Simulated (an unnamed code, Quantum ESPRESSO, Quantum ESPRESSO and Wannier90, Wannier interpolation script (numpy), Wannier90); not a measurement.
# SnSb: intrinsic spin Hall effect

Aim: the intrinsic spin Hall conductivity of SnSb and its change with filling.

Main program and level: Quantum ESPRESSO and Wannier90; PBE, plane waves, spinors with spin–orbit coupling; Wannier interpolation.

## 1. The starting structure

Symmetry: Fm-3m, No. 225, cubic system. Conventional cell: a = 6.130 Å, b = 6.130 Å, c = 6.130 Å, α = 90.00°, β = 90.00°, γ = 90.00°. Nearest to Sn lie 6 Sb at 3.06 Å. Nearest to Sb lie 6 Sn at 3.06 Å. Farther neighbours are not listed.

As a file:

```cif
data_structure
_symmetry_space_group_name_H-M 'P 1'
_symmetry_Int_Tables_number 1
_cell_length_a 4.3346
_cell_length_b 4.3346
_cell_length_c 4.3346
_cell_angle_alpha 60.000
_cell_angle_beta 60.000
_cell_angle_gamma 60.000
_cell_volume 57.59
loop_
_atom_site_label
_atom_site_type_symbol
_atom_site_fract_x
_atom_site_fract_y
_atom_site_fract_z
_atom_site_occupancy
Sn1 Sn 0.00000 0.00000 0.00000 1
Sb2 Sb 0.50000 0.50000 0.50000 1
```

The cell is taken from the Crystallography Open Database. 

## 2. The state with spin–orbit coupling

Without spin–orbit coupling the spin Hall conductivity of a non-magnetic crystal vanishes, so the run uses two-component states. It also sets the energy scale for the windows of the Wannier step.

The input, scf.in:

```
&control
  calculation = 'scf', prefix = 'w', outdir = './tmp', pseudo_dir = './pseudo'
/
&system
  ibrav = 0, nat = 2, ntyp = 2
  ecutwfc = 68
  occupations = 'smearing', smearing = 'fd', degauss = 0.003675
  nbnd = 39
  noncolin = .true., lspinorb = .true.
/
&electrons
  conv_thr = 1e-09, mixing_beta = 0.4, mixing_mode = 'plain', electron_maxstep = 100
/
CELL_PARAMETERS angstrom
 0.00000000 3.06500000 3.06500000
 3.06500000 0.00000000 3.06500000
 3.06500000 3.06500000 0.00000000
ATOMIC_SPECIES
 Sn 1.0 Sn.upf
 Sb 1.0 Sb.upf
ATOMIC_POSITIONS crystal
 Sn 0.00000000 0.00000000 0.00000000
 Sb 0.50000000 0.50000000 0.50000000
K_POINTS automatic
 6 6 6 0 0 0
```

Run with:

```console
$ OMP_NUM_THREADS=1 mpirun -n 2 pw.x -nk 2 -in scf.in > scf.out
```

Output:

```text
[excerpt: banner, timings and solver notes left out]
Program PWSCF v.7.5 starts
     bravais-lattice index     =            0
     lattice parameter (alat)  =       8.1911  a.u.
     unit-cell volume          =     388.6136 (a.u.)^3
     number of atoms/cell      =            2
     number of atomic types    =            2
     number of electrons       =        29.00
     number of Kohn-Sham states=           39
     kinetic-energy cutoff     =      68.0000  Ry
     charge density cutoff     =     272.0000  Ry
     scf convergence threshold =      1.0E-09
     mixing beta               =       0.4000
     number of iterations used =            8  plain     mixing
     Exchange-correlation= PBE
                           (   1   4   3   4   0   0   0)
     Non magnetic calculation with spin-orbit
     celldm(1)=   8.191140  celldm(2)=   0.000000  celldm(3)=   0.000000
     celldm(4)=   0.000000  celldm(5)=   0.000000  celldm(6)=   0.000000
     crystal axes: (cart. coord. in units of alat)
               a(1) = (   0.000000   0.707107   0.707107 )
               a(2) = (   0.707107   0.000000   0.707107 )
               a(3) = (   0.707107   0.707107   0.000000 )
     reciprocal axes: (cart. coord. in units 2 pi/alat)
               b(1) = ( -0.707107  0.707107  0.707107 )
               b(2) = (  0.707107 -0.707107  0.707107 )
               b(3) = (  0.707107  0.707107 -0.707107 )
     PseudoPot. # 1 for Sn read from file:
     ./pseudo/Sn.upf
     Pseudo is Norm-conserving + core correction, Zval = 14.0
     Generated using ONCVPSP code by D. R. Hamann
     PseudoPot. # 2 for Sb read from file:
     ./pseudo/Sb.upf
     Pseudo is Norm-conserving + core correction, Zval = 15.0
     Generated using ONCVPSP code by D. R. Hamann
     atomic species   valence    mass     pseudopotential
     Sn               14.00     1.00000     Sn( 1.00)
     Sb               15.00     1.00000     Sb( 1.00)
     48 Sym. Ops., with inversion, found
   Cartesian axes
     site n.     atom                  positions (alat units)
         1        Sn     tau(   1) = (   0.0000000   0.0000000   0.0000000  )
         2        Sb     tau(   2) = (   0.7071068   0.7071068   0.7071068  )
     number of k points=    16  Fermi-Dirac smearing, width (Ry)=  0.0037
                       cart. coord. in units 2pi/alat
        k(    1) = (   0.0000000   0.0000000   0.0000000), wk =   0.0046296
        k(    2) = (   0.1178511   0.1178511  -0.1178511), wk =   0.0370370
[... cut ...]
   -17.8617 -17.8617 -11.5694 -11.5694 -11.5633 -11.5633 -10.5427 -10.5427
   -10.5300 -10.5300 -10.5138 -10.5138   1.3126   1.3126   4.9435   4.9435
     5.3046   5.3046   7.3542   7.3542   7.7600   7.7600  13.0128  13.0128
    16.9150  16.9150  17.6507  17.6507  19.5342  19.5342  21.0825
          k =-0.2357-0.4714 0.7071 (  3677 PWs)   bands (ev):
   -19.1085 -19.1085 -19.1072 -19.1072 -17.8708 -17.8708 -17.8691 -17.8691
   -17.8625 -17.8625 -11.5692 -11.5692 -11.5654 -11.5654 -10.5397 -10.5397
   -10.5314 -10.5314 -10.5186 -10.5186   0.6717   0.6717   3.9256   3.9256
     7.1619   7.1619   7.8308   7.8308  10.2586  10.2586  13.0481  13.0481
    14.9524  14.9524  15.6538  15.6538  16.9633  16.9633  19.7819
          k =-0.1179-0.3536 0.5893 (  3688 PWs)   bands (ev):
   -19.1082 -19.1082 -19.1074 -19.1074 -17.8707 -17.8707 -17.8690 -17.8690
   -17.8624 -17.8624 -11.5687 -11.5687 -11.5660 -11.5660 -10.5395 -10.5395
   -10.5321 -10.5321 -10.5180 -10.5180   1.4359   1.4359   3.1105   3.1105
     6.8416   6.8416   7.0334   7.0334  11.2610  11.2610  11.9876  11.9876
    16.2306  16.2306  16.7069  16.7069  17.0185  17.0187  17.3094
          k =-0.7071 0.2357 0.0000 (  3680 PWs)   bands (ev):
   -19.1081 -19.1081 -19.1072 -19.1072 -17.8705 -17.8705 -17.8697 -17.8697
   -17.8616 -17.8616 -11.5685 -11.5685 -11.5651 -11.5651 -10.5404 -10.5404
   -10.5314 -10.5314 -10.5162 -10.5162   1.5500   1.5500   3.8028   3.8028
     5.7124   5.7124   6.7649   6.7649   9.8623   9.8623  13.9626  13.9626
    14.5989  14.5989  17.7210  17.7210  18.0075  18.0075  19.0599
     the Fermi energy is    10.3143 ev
!    total energy              =    -339.38486330 Ry
     estimated scf accuracy    <          6.5E-10 Ry
     smearing contrib. (-TS)   =      -0.00058459 Ry
     internal energy E=F+TS    =    -339.38427871 Ry
     The total energy is F=E-TS. E is the sum of the following terms:
     one-electron contribution =    -122.57806294 Ry
     hartree contribution      =      78.84211460 Ry
     xc contribution           =     -89.50965752 Ry
     ewald contribution        =    -206.13867285 Ry
     convergence has been achieved in   8 iterations
     XML data file, charge density, pseudopotentials, collected wavefunctions
     Called by init_run:
     Called by electrons:
     Called by c_bands:
     Called by *egterg:
     Called by h_psi:
                                        0.00s GPU  (     338 calls)
     General routines
     Parallel routines
=------------------------------------------------------------------------------=
   JOB DONE.
=------------------------------------------------------------------------------=
=------------------------------------------------------------------------------=
   JOB DONE.
=------------------------------------------------------------------------------=
```

Wall time 34 s (2 MPI ranks of Arm Neoverse V2, shared host).

Read from the output:

| Item | Value |
| --- | --- |
| Fermi energy | 10.31 eV |

The run, held to time reversal, converged; its Fermi energy lies at 10.31 eV on this program's zero.

## 3. Reference path

A path that lies mostly off the mesh serves as the test of the interpolation.

The input, bands.in:

```
&control
  calculation = 'bands', prefix = 'w', outdir = './tmp', pseudo_dir = './pseudo', verbosity = 'low'
/
&system
  ibrav = 0, nat = 2, ntyp = 2
  ecutwfc = 68
  occupations = 'smearing', smearing = 'fd', degauss = 0.003675
  nbnd = 39
  noncolin = .true., lspinorb = .true.
/
&electrons
  conv_thr = 1e-09, mixing_beta = 0.4, mixing_mode = 'plain', electron_maxstep = 100, diago_full_acc = .true.
/
CELL_PARAMETERS angstrom
 0.00000000 3.06500000 3.06500000
 3.06500000 0.00000000 3.06500000
 3.06500000 3.06500000 0.00000000
ATOMIC_SPECIES
 Sn 1.0 Sn.upf
 Sb 1.0 Sb.upf
ATOMIC_POSITIONS crystal
 Sn 0.00000000 0.00000000 0.00000000
 Sb 0.50000000 0.50000000 0.50000000
K_POINTS crystal_b
6
 0.00000000 0.00000000 0.00000000 10
 0.50000000 0.00000000 0.50000000 10
 0.62500000 0.25000000 0.62500000 10
 0.37500000 0.37500000 0.75000000 10
 0.00000000 0.00000000 0.00000000 10
 0.50000000 0.50000000 0.50000000 10
```

Run with:

```console
$ OMP_NUM_THREADS=1 mpirun -n 2 pw.x -nk 2 -in bands.in > bands.out
```

Output:

```text
[excerpt: banner, timings and solver notes left out]
[banner, memory and clock lines left out]
     bravais-lattice index     =            0
     lattice parameter (alat)  =       8.1911  a.u.
     unit-cell volume          =     388.6136 (a.u.)^3
     number of atoms/cell      =            2
     number of atomic types    =            2
     number of electrons       =        29.00
     number of Kohn-Sham states=           39
     kinetic-energy cutoff     =      68.0000  Ry
     charge density cutoff     =     272.0000  Ry
     Exchange-correlation= PBE
[...]
11.7148  11.7148  12.2151  12.2151  19.2211  19.2211  19.9411
          k = 0.3536 0.3536 0.3536 (  3708 PWs)   bands (ev):
   -19.1094 -19.1094 -19.1073 -19.1073 -17.8719 -17.8719 -17.8680 -17.8680
   -17.8633 -17.8633 -11.5709 -11.5709 -11.5655 -11.5655 -10.5418 -10.5418
   -10.5302 -10.5302 -10.5200 -10.5200   0.9272   0.9272   2.4090   2.4090
    10.0022  10.0022  10.4870  10.4870  11.1294  11.1294  11.5485  11.5485
    11.7843  11.7843  12.1017  12.1017  19.8603  19.8603  20.4484
     XML data file, pseudopotentials, collected wavefunctions
                                        0.00s GPU  (    1364 calls)
                                        0.00s GPU  (    1364 calls)
```

Run time: 91 s. Hardware: 2 MPI ranks; 3 min of CPU time.

## 4. States on the Wannier mesh

This interface needs every point of a uniform mesh, without symmetry, and many empty states for the outer window.

The input, nscf.in:

```
&control
  calculation = 'nscf', prefix = 'w', outdir = './tmp', pseudo_dir = './pseudo', verbosity = 'low'
/
&system
  ibrav = 0, nat = 2, ntyp = 2
  ecutwfc = 68
  occupations = 'smearing', smearing = 'fd', degauss = 0.003675
  nbnd = 46
  noncolin = .true., lspinorb = .true.
  nosym = .true., noinv = .true.
/
&electrons
  conv_thr = 1e-09, mixing_beta = 0.4, mixing_mode = 'plain', electron_maxstep = 100, diago_full_acc = .true.
/
CELL_PARAMETERS angstrom
 0.00000000 3.06500000 3.06500000
 3.06500000 0.00000000 3.06500000
 3.06500000 3.06500000 0.00000000
ATOMIC_SPECIES
 Sn 1.0 Sn.upf
 Sb 1.0 Sb.upf
ATOMIC_POSITIONS crystal
 Sn 0.00000000 0.00000000 0.00000000
 Sb 0.50000000 0.50000000 0.50000000
K_POINTS crystal
64
 0.0000000000 0.0000000000 0.0000000000 0.01562500
 0.0000000000 0.0000000000 0.2500000000 0.01562500
 0.0000000000 0.0000000000 0.5000000000 0.01562500
 ... (the rest of the uniform mesh)
```

Run with:

```console
$ OMP_NUM_THREADS=1 mpirun -n 2 pw.x -nk 2 -in nscf.in > nscf.out
```

Output:

```text
[excerpt: banner, timings and solver notes left out]
[banner, memory and clock lines left out]
     bravais-lattice index     =            0
     lattice parameter (alat)  =       8.1911  a.u.
     unit-cell volume          =     388.6136 (a.u.)^3
     number of atoms/cell      =            2
     number of atomic types    =            2
     number of electrons       =        29.00
     number of Kohn-Sham states=           46
     kinetic-energy cutoff     =      68.0000  Ry
     charge density cutoff     =     272.0000  Ry
[...]
-17.8642 -17.8642 -11.5684 -11.5684 -11.5657 -11.5657 -10.5364 -10.5364
   -10.5307 -10.5307 -10.5227 -10.5227  -0.5675  -0.5675   5.0597   5.0597
     9.5247   9.5247  10.0309  10.0309  11.2072  11.2072  12.6551  12.6551
    13.1450  13.1450  13.4934  13.4934  16.4104  16.4104  17.2548  17.2548
    17.2567  17.2567  21.5721  21.5721  21.7069  21.7069
     the Fermi energy is    10.4598 ev
     (compare with:    10.3143 eV, computed in scf)
     XML data file, pseudopotentials, collected wavefunctions
                                        0.00s GPU  (    1765 calls)
                                        0.00s GPU  (    1765 calls)
```

The job ended after 2.7 min (2 MPI ranks).

## 5. The interface to Wannier90

Overlaps between neighbouring points give spreads and the position operator; the spin matrices serve the spin current.

The input, pw2wan.in:

```
&inputpp
  outdir = './tmp', prefix = 'w', seedname = 'w'
  write_mmn = .true., write_amn = .true., write_spn = .true., spn_formatted = .true.
/
```

Run with:

```console
$ OMP_NUM_THREADS=1 mpirun -n 2 pw2wannier90.x -in pw2wan.in > pw2wannier90.out
```

Output:

```text
[excerpt: banner, timings and solver notes left out]
[banner, memory and clock lines left out]
     Reading nscf_save data
     ./tmp/w.save/
     IMPORTANT: XC functional enforced from input :
     Exchange-correlation= PBE
                           (   1   4   3   4   0   0   0)
     Any further DFT definition will be discarded
     Please, verify this is what you really want
     Reading collected, re-writing distributed wavefunctions
      Spin CASE ( non-collinear )
  Wannier mode is: standalone
  -----------------
  *** Reading nnkp
  -----------------
[...]
0.000000    0.000000    0.000000  1  1  1    1.000000
[... cut ...]
  *** Compute  A projections
  Number of local k points =       64
  AMN calculated
  ---------------
  *** Compute  M
  ---------------
  Number of local k points =       64
  MMN calculated
  ------------------
  *** Compute  Spin
  ------------------
  Number of local k points =       64
  SPIN calculated
  *** Orbital terms are not computed
  *** SHC terms are not computed
  ----------------
  *** Write bands
  ----------------
  *** Plot info is not printed
  *** Parity info is not printed
  ------------
  *** Stop pp
  ------------
     Internal routines:
     Internal routines:
```

It took 26 s on 2 MPI ranks; 51 s of CPU time.

## 6. Wannier90

The subspace is chosen for smoothness across the zone with the frozen states kept; with no localisation steps the functions are the projections of the trial orbitals on that subspace.

The input, w.win:

```
num_wann = 16
num_bands = 26
exclude_bands = 1-20
dis_win_max = 18.4
dis_froz_max = 12.0
dis_num_iter = 100
dis_conv_tol = 1e-7
dis_mix_ratio = 0.8
num_iter = 0
conv_tol = 1e-6
conv_window = 4
num_print_cycles = 50
guiding_centres = true
spinors = true
spn_formatted = true
write_u_matrices = true
begin projections
f=0.000000,0.000000,0.000000:s;p
f=0.500000,0.500000,0.500000:s;p
end projections
begin unit_cell_cart
ang
 0.00000000 3.06500000 3.06500000
 3.06500000 0.00000000 3.06500000
 3.06500000 3.06500000 0.00000000
end unit_cell_cart
begin atoms_frac
Sn 0.00000000 0.00000000 0.00000000
Sb 0.50000000 0.50000000 0.50000000
end atoms_frac
mp_grid = 4 4 4
begin kpoints
 0.0000000000 0.0000000000 0.0000000000
 0.0000000000 0.0000000000 0.2500000000
 0.0000000000 0.0000000000 0.5000000000
 ... (the rest of the uniform mesh)
end kpoints
```

Run with:

```console
$ OMP_NUM_THREADS=1 mpirun -n 2 wannier90.x w > wannier90.out
```

Output:

```text
[excerpt: banners, tables of k-points and intermediate centres left out]
                                    SYSTEM
                                    ------
                              Lattice Vectors (Ang)
                    a_1     0.000000   3.065000   3.065000
                    a_2     3.065000   0.000000   3.065000
                    a_3     3.065000   3.065000   0.000000
                   Unit Cell Volume:      57.58660  (Ang^3)
                        Reciprocal-Space Vectors (Ang^-1)
                    b_1    -1.024989   1.024989   1.024989
                    b_2     1.024989  -1.024989   1.024989
                    b_3     1.024989   1.024989  -1.024989
 *----------------------------------------------------------------------------*
 |   Site       Fractional Coordinate          Cartesian Coordinate (Ang)     |
 +----------------------------------------------------------------------------+
 | sn   1   0.00000   0.00000   0.00000   |    0.00000   0.00000   0.00000    |
 | sb   1   0.50000   0.50000   0.50000   |    3.06500   3.06500   3.06500    |
 *----------------------------------------------------------------------------*
                                ------------
                                K-POINT GRID
                                ------------
             Grid size =  4 x  4 x  4      Total points =   64
 *---------------------------------- MAIN ------------------------------------*
 |  Number of Wannier Functions               :                16             |
 |  Number of Objective Wannier Functions     :                16             |
 |  Number of input Bloch states              :                26             |
[... cut ...]
                   ------------------------------------------
 +---------------------------------------------------------------------+<-- DIS
 |  Iter     Omega_I(i-1)      Omega_I(i)      Delta (frac.)    Time   |<-- DIS
 +---------------------------------------------------------------------+<-- DIS
[... further iterations ...]
             <<<      Delta < 1.000E-07  over  3 iterations     >>>
             <<< Disentanglement convergence criteria satisfied >>>
        Final Omega_I    28.66398067 (Ang^2)
 +----------------------------------------------------------------------------+
 Writing checkpoint file w.chk... done
 *------------------------------- WANNIERISE ---------------------------------*
[... further iterations ...]
 | Iter  Delta Spread     RMS Gradient      Spread (Ang^2)  |<-- CONV
 +--------------------------------------------------------------------+<-- CONV
 Initial State
      0     0.427E+02     0.0000000000       42.6674144162  <-- CONV
 Final State
  WF centre and spread    1  (  0.000000,  0.000000, -0.000000 )     1.75061173
  WF centre and spread    2  ( -0.000000, -0.000000,  0.000000 )     1.75061173
  WF centre and spread    3  ( -0.001759, -0.002274,  0.000002 )     3.21974389
  WF centre and spread    4  ( -0.002697,  0.000768,  0.000005 )     3.21973221
  WF centre and spread    5  ( -0.000003, -0.000747, -0.001685 )     3.21964505
  WF centre and spread    6  (  0.000007, -0.001844,  0.000676 )     3.21968488
  WF centre and spread    7  (  0.000458,  0.000005, -0.001173 )     3.21966060
  WF centre and spread    8  (  0.001564,  0.000008, -0.002444 )     3.21981991
  WF centre and spread    9  (  3.065000,  3.065000,  3.065000 )     1.54149788
  WF centre and spread   10  (  3.065000,  3.065000,  3.065000 )     1.54149788
  WF centre and spread   11  (  3.063862,  3.062814,  3.065010 )     2.79417074
  WF centre and spread   12  (  3.062899,  3.065484,  3.065018 )     2.79414259
  WF centre and spread   13  (  3.065010,  3.064537,  3.063416 )     2.79407767
  WF centre and spread   14  (  3.065005,  3.063083,  3.065094 )     2.79414994
  WF centre and spread   15  (  3.064870,  3.065003,  3.063737 )     2.79417464
  WF centre and spread   16  (  3.065944,  3.065026,  3.063144 )     2.79419309
  Sum of centres and spreads ( 24.515160, 24.511861, 24.510802 )    42.66741442
         Spreads (Ang^2)       Omega I      =    28.663980670
        ================       Omega D      =     0.003032126
                               Omega OD     =    14.000401620
    Final Spread (Ang^2)       Omega Total  =    42.667414416
 Writing checkpoint file w.chk... done
 *---------------------------------------------------------------------------*
 |                               PLOTTING                                    |
 *---------------------------------------------------------------------------*
 All done: wannier90 exiting
```

This step gave:

| Item | Value |
| --- | --- |
| gauge-invariant spread | 28.66 Å² |
| diagonal spread | 0.003032 Å² |
| off-diagonal spread | 14.00 Å² |
| total spread | 42.67 Å² |

(Part 1 of 2 ends here.)

[Logs and program files are shortened in this print: banners, set-up blocks, solver, clock and traceback lines can be left out without a mark of their own.]

[Logs are printed without paths, hosts, clocks, repeated set-up lines and the standing remarks that a program may print on its own settings, such as how far it seeks lower states.]

[Hosts, paths, dates, database ids (printed as entryN), source tags and the programs' standing remarks are cut or masked in the printed files.]

[Where a cell is said to come from a database of computed structures, the database is the Materials Project.]

[Lattice constants of own cells that a recipe calls measured were typed without a cited source.]
